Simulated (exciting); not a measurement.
# AlCl3: the Al K edge from the Bethe–Salpeter equation, part 2 of 2

How far do the exchange and direct terms reshape the Al K edge of AlCl3?

exciting sodium; X-ray absorption, core-level Bethe-Salpeter equation, exchange and statically screened direct term, Tamm-Dancoff, all-electron LAPW+lo LDA.

So far. Step 6 (Exchange alone): Maxima (height): 3.7 eV (0.39) and 15.2 eV (0.17). The spectrum is that of the independent-particle run within 1 %. Step 7 (Direct term alone): Maxima (height): -0.6 eV (1.00) and 11.1 eV (0.10). The spectrum differs from the singlet run by 1 % r.m.s.

## Step 8: Local-field cutoff

Changed against the first singlet run: cutoff of the screened term (bohr⁻¹) from 3 to 4.

input.xml

```
<input>
  <title>AlCl3</title>
  <structure speciespath="." autormt="false" epslat="1.0e-5">
    <crystal>
      <basevect>5.5879201495 -9.6697285779 0.0000000000</basevect>
      <basevect>5.5879201495 9.6697285779 0.0000000000</basevect>
      <basevect>-3.6383484441 0.0000000000 11.0336388388</basevect>
    </crystal>
    <species speciesfile="Cl.xml" rmt="1.994">
      <atom coord="0.7853000000 0.7853000000 0.7737000000"/>
      <atom coord="0.2147000000 0.2147000000 0.2263000000"/>
      <atom coord="0.4268900000 0.0695100000 0.7752000000"/>
      <atom coord="0.9304900000 0.5731100000 0.2248000000"/>
      <atom coord="0.5731100000 0.9304900000 0.2248000000"/>
      <atom coord="0.0695100000 0.4268900000 0.7752000000"/>
    </species>
    <species speciesfile="Al.xml" rmt="2.240">
      <atom coord="0.1662000000 0.8338000000 0.0000000000"/>
      <atom coord="0.8338000000 0.1662000000 0.0000000000"/>
    </species>
  </structure>
  <groundstate do="skip" xctype="LDA_PW" ngridk="3 3 3" rgkmax="6.5" gmaxvr="14" nempty="8" swidth="0.001" maxscl="100" epsengy="1e-5"/>
  <xs xstype="BSE" ngridk="3 3 2" ngridq="3 3 2" vkloff="0.097 0.273 0.493" rgkmax="6.5" nempty="62" gqmax="4" lmaxapwwf="5" lmaxemat="2" broad="0.01654" tevout="true">
    <energywindow intv="54.802 56.419" points="440"/>
    <screening screentype="full" nempty="99"/>
    <BSE xas="true" xasspecies="2" xasatom="1" xasedge="K" bsetype="singlet" nstlxas="1 58"/>
    <qpointset>
      <qpoint>0 0 0</qpoint>
    </qpointset>
    <plan>
      <doonly task="xsgeneigvec"/>
      <doonly task="screen"/>
      <doonly task="scrcoulint"/>
    </plan>
  </xs>
</input>
```

input.xml for the exchange start (cutoff and plan only)

```
  gqmax="3"
  <plan>
    <doonly task="exccoulint"/>
  </plan>
```

Started as:

```
$ OMP_NUM_THREADS=1 mpirun -n 4 exciting
$ OMP_NUM_THREADS=1 mpirun -n 4 exciting
```

Numbers of over 12 decimals in the logs are rounded to 6 here.

What it wrote:

```text
| EXCITING SODIUM started for task xsgeneigvec ( 301)                          =
One-shot GS runs for BSE calculations
One-shot GS runs for k+qmt/2 grids
Info(xsgeneigvec): Generating eigenvectors for Q-point      1
Info(xsgeneigvec): Generation of eigenvectors finished
| EXCITING SODIUM started for task screen ( 430)                               =
Info(screenlauncher): Calculating screening for unshifted q-grid.
Info(screenlauncher): Number of q points:       8
Info(screenlauncher): lowest (partially)  unoccupied state:     31
Info(screenlauncher): highest (partially) occupied state  :     30
Info(screenlauncher): number of occupied states considered:   30
Info(screenlauncher): number of unoccupied states considered:  100
Info(screenlauncher): Starting loop over q-points
Info(screenlauncher): Screening for unshifted q-grid finished
Info(screenlauncher): Screening finished
| EXCITING SODIUM started for task scrcoulint ( 440)                           =
Info(scrcoulintlauncher): Setting up screened Coulomb interaction matrix W.
Info(scrcoulintlauncher): Using momentum transfer vectors from list :   1 to  1
Info(scrcoulintlauncher): Calculating screened Coulomb interaction matrix W
Info(scrcoulintlauncher): Momentum transfer list index: iqmt=  1
Info(scrcoulintlauncher): Momentum transfer: vqmtl=   0.000   0.000   0.000
Info(scrcoulintlauncher): Calculating RR block of W
Info(scrcoulint): Inspecting occupations...
Info(setranges_modxs): Number of non-reduced k-points:       18
Info(setranges_modxs): Number of states considered:       93
Info(setranges_modxs): Number of (partially) occupied states:        4
Info(setranges_modxs): Highest (partially) occupied states:       30
Info(setranges_modxs): Number of (partially) unoccupied states:       63
Info(setranges_modxs): Lowest (partially) unoccupied states:       31
Info(scrcoulint): Selecting transitions...
Info(select_transitions): Inspecting transitions in the  band interval:
  lowest occupied state:   1
  highest occupied state:   2
  lowest unoccupied state:  31
  highest unoccupied state:  88
  Opening gap with a scissor of:      0.000/H      0.000/eV
Info(select_transitions): Number of participating transitions:    2088
Info(scrcoulint): Size of file SCCLI will be about     0.034287 GB
Info(scrcoulint): Using q-grid
Info(scrcoulint): Number of reduced q-points:      8
Info(scrcoulint): Number of non-reduced q-points:     18
Info(scrcoulint): Calculating W(G1,G2,qr) fourier coefficients
Info(scrcoulint): Calculating W matrix elements
Info(scrcoulintlauncher): Screened coulomb interaction finished for iqmt=   1
| EXCITING SODIUM started for task exccoulint ( 441)                           =
Info(exccoulintlauncher): Setting up exchange interaction matrix V.
Info(exccoulintlauncher): Using momentum transfer vectors from list :   1 to  1
Info(exccoulintlauncher):Calculating exchange interaction matrix V
Info(exccoulintlauncher): Momentum transfer list index: iqmt=  1
Info(exccoulintlauncher): Momentum transfer: vqmtl=   0.000   0.000   0.000
Info(exccoulintlauncher): Calculating RR block of V
Info(exccoulint): Inspecting occupations...
Info(setranges_modxs): Number of non-reduced k-points:       18
Info(setranges_modxs): Number of states considered:       93
Info(setranges_modxs): Number of (partially) occupied states:        4
Info(setranges_modxs): Highest (partially) occupied states:       30
Info(setranges_modxs): Number of (partially) unoccupied states:       63
Info(setranges_modxs): Lowest (partially) unoccupied states:       31
Info(exccoulint): Selecting transitions...
Info(select_transitions): Inspecting transitions in the  band interval:
  lowest occupied state:   1
  highest occupied state:   2
  lowest unoccupied state:  31
  highest unoccupied state:  88
  Opening gap with a scissor of:      0.000/H      0.000/eV
Info(select_transitions): Number of participating transitions:    2088
Info(exccoulint): Size of file EXCLI will be about     0.034287 GB
```

Run time: 26 min. Hardware: 4 MPI ranks of Arm Neoverse V1, shared host.

The run was cut off at its time limit.

## Step 9: Coarser mesh

Changed against the first singlet run: k mesh from 3×3×2 to 2×2×1.

Changes to input.xml since step 8:

```diff
@@ -22,3 +22,3 @@
   <groundstate do="skip" xctype="LDA_PW" ngridk="3 3 3" rgkmax="6.5" gmaxvr="14" nempty="8" swidth="0.001" maxscl="100" epsengy="1e-5"/>
-  <xs xstype="BSE" ngridk="3 3 2" ngridq="3 3 2" vkloff="0.097 0.273 0.493" rgkmax="6.5" nempty="62" gqmax="4" lmaxapwwf="5" lmaxemat="2" broad="0.01654" tevout="true">
+  <xs xstype="BSE" ngridk="2 2 1" ngridq="2 2 1" vkloff="0.097 0.273 0.493" rgkmax="6.5" nempty="62" gqmax="3" lmaxapwwf="5" lmaxemat="2" broad="0.01654" tevout="true">
     <energywindow intv="54.802 56.419" points="440"/>
@@ -31,4 +31,8 @@
       <doonly task="xsgeneigvec"/>
+      <doonly task="writepmatxs"/>
+      <doonly task="scrgeneigvec"/>
+      <doonly task="scrwritepmat"/>
       <doonly task="screen"/>
       <doonly task="scrcoulint"/>
+      <doonly task="exccoulint"/>
     </plan>
```

input.xml for the last start (plan only)

```
  <plan>
    <doonly task="bse"/>
  </plan>
```

Started as:

```
$ OMP_NUM_THREADS=1 mpirun -n 4 exciting
$ OMP_NUM_THREADS=4 exciting
```

What it wrote:

```text
| EXCITING SODIUM started for task xsgeneigvec ( 301)                          =
One-shot GS runs for BSE calculations
One-shot GS runs for k+qmt/2 grids
Info(xsgeneigvec): Generating eigenvectors for Q-point      1
Info(xsgeneigvec): Generation of eigenvectors finished
| EXCITING SODIUM started for task writepmatxs ( 320)                          =
Info(writepmatxs): Momentum matrix elements finished
| EXCITING SODIUM started for task scrgeneigvec ( 401)                         =
One-shot GS runs for BSE calculations
One-shot GS runs for k+qmt/2 grids
[...]
Info(setup_bse_block): Setting up RR part of hamiltonian
Info(setup_bse_block): Singlet spin state
Info(bse): Diagonalizing RR Hamiltonian (TDA)
Info(bse): Invoking Lapack routine ZHEEVR
       464 eigen solutions found in the interval:
         i1=       1 i2=     464
Info(bse): Writing excition energies and oscillator strengths to text file.
Info(makespectrum_dist): Making spectrum using formula for coupling with time reversed AR basis.
Info(makespectrum_dist): Using formalism for vanishing momentum transfer.
Info(writederived): Writing quantities derived from the macroscopic dielectric function.
Info(bselauncher): Spectrum finished for iqmt=  1
Info(bselauncher): All done for BSE type singlet
```

Run time: 4 min. Hardware: 4 MPI ranks.

Wall time by task: xsgeneigvec 5 s, writepmatxs 5.1 s, scrgeneigvec 4.4 s, scrwritepmat 5 s, screen 32 s, scrcoulint 28 s, exccoulint 2.6 min, bse 0.78 s.

These settings are cheaper. Against the singlet run the r.m.s. difference is 5 %. The first bright state moves from -1.19 to -1.34 eV. A coarse mesh samples few band energies, and it inflates the long-range part of the attraction.

```
E (eV)  first run  this run
  -4.0       0.03      0.03
  -3.0       0.05      0.05
  -2.0       0.15      0.16
  -1.0       0.76      0.73
   0.0       0.54      0.52
   1.0       0.15      0.17
   2.0       0.13      0.12
   3.0       0.09      0.10
   4.0       0.07      0.08
   5.0       0.07      0.06
   6.0       0.07      0.06
   7.0       0.07      0.06
   8.0       0.07      0.08
   9.0       0.10      0.10
  10.0       0.09      0.08
  11.0       0.10      0.10
  12.0       0.09      0.10
  13.0       0.09      0.12
  14.0       0.09      0.08
  15.0       0.06      0.07
```

## Step 10: The levels of theory side by side

```
      level  curve passes 0.15 (eV)  highest maximum (eV)  its height
         IP                     1.8                   3.7        0.39
        RPA                     1.8                   3.7        0.39
direct only                    -2.0                  -0.6        1.00
    singlet                    -2.0                  -0.6        1.00
```

```
E (eV)    IP   RPA  direct only  singlet
  -4.0  0.00  0.00         0.03     0.03
  -3.0  0.01  0.01         0.05     0.05
  -2.0  0.01  0.01         0.16     0.15
  -1.0  0.01  0.01         0.77     0.76
   0.0  0.03  0.03         0.53     0.54
   1.0  0.06  0.05         0.15     0.15
   2.0  0.21  0.21         0.13     0.13
   3.0  0.38  0.37         0.09     0.09
   4.0  0.38  0.38         0.07     0.07
   5.0  0.23  0.23         0.07     0.07
   6.0  0.16  0.16         0.07     0.07
   7.0  0.12  0.12         0.07     0.07
   8.0  0.11  0.11         0.07     0.07
   9.0  0.09  0.09         0.10     0.10
  10.0  0.11  0.11         0.09     0.09
  11.0  0.11  0.11         0.10     0.10
  12.0  0.12  0.12         0.09     0.09
  13.0  0.13  0.13         0.09     0.09
  14.0  0.15  0.15         0.09     0.09
  15.0  0.17  0.17         0.06     0.06
```

## Step 11: Outcome

| Item | Value |
| --- | --- |
| absorber and edge | Al K, atom 7 |
| surroundings | 6 Cl at 2.31 Å (octahedral, site symmetry 2) |
| first bright state | -1.19 eV from the Kohn–Sham onset, on this mesh |
| highest maximum | -0.6 eV |
| cost of the BSE run | 21 min on 4 MPI ranks of Arm Neoverse V1, shared host; the last task ran on as many threads |

What this shows: Is a core exciton bound? Yes on this mesh: the first bright state (over 5 % of the brightest) lies at -1.19 eV from the Kohn–Sham onset and at -1.24 eV from the lowest bare transition of its own mesh; weaker or dark states reach down to -4.09 eV. Exchange alone changes the independent-particle spectrum by 0.5 % r.m.s. Leaving exchange out of the full kernel changes the spectrum by 1.2 % r.m.s. A mesh of 18 points doesn't converge binding energies, and fine structure above the first lines is partly noise of the mesh. Exchange and the short-range direct term aren't converged in the kernel cutoff. The zero comes from the unshifted 3×3×3 ground-state mesh; it is exact only where the band minimum lies on that mesh. The Kohn–Sham onset, 1503 eV, is no photon energy (tabulated edge of the element: 1559 eV): the scale needs a rigid shift. No quasiparticle correction widens the gap or stretches the bands. Vibrations and energy-dependent lifetimes are left out. The structure is a published determination, not relaxed.

[Banner, clock and machine lines of the logs are left out without a mark of their own.]

[Logs are printed without paths, hosts, clocks, repeated set-up lines and the standing remarks that a program may print on its own settings, such as how far it seeks lower states.]

[Hosts, paths, dates, database ids (printed as entryN), source tags and the programs' standing remarks are cut or masked in the printed files.]
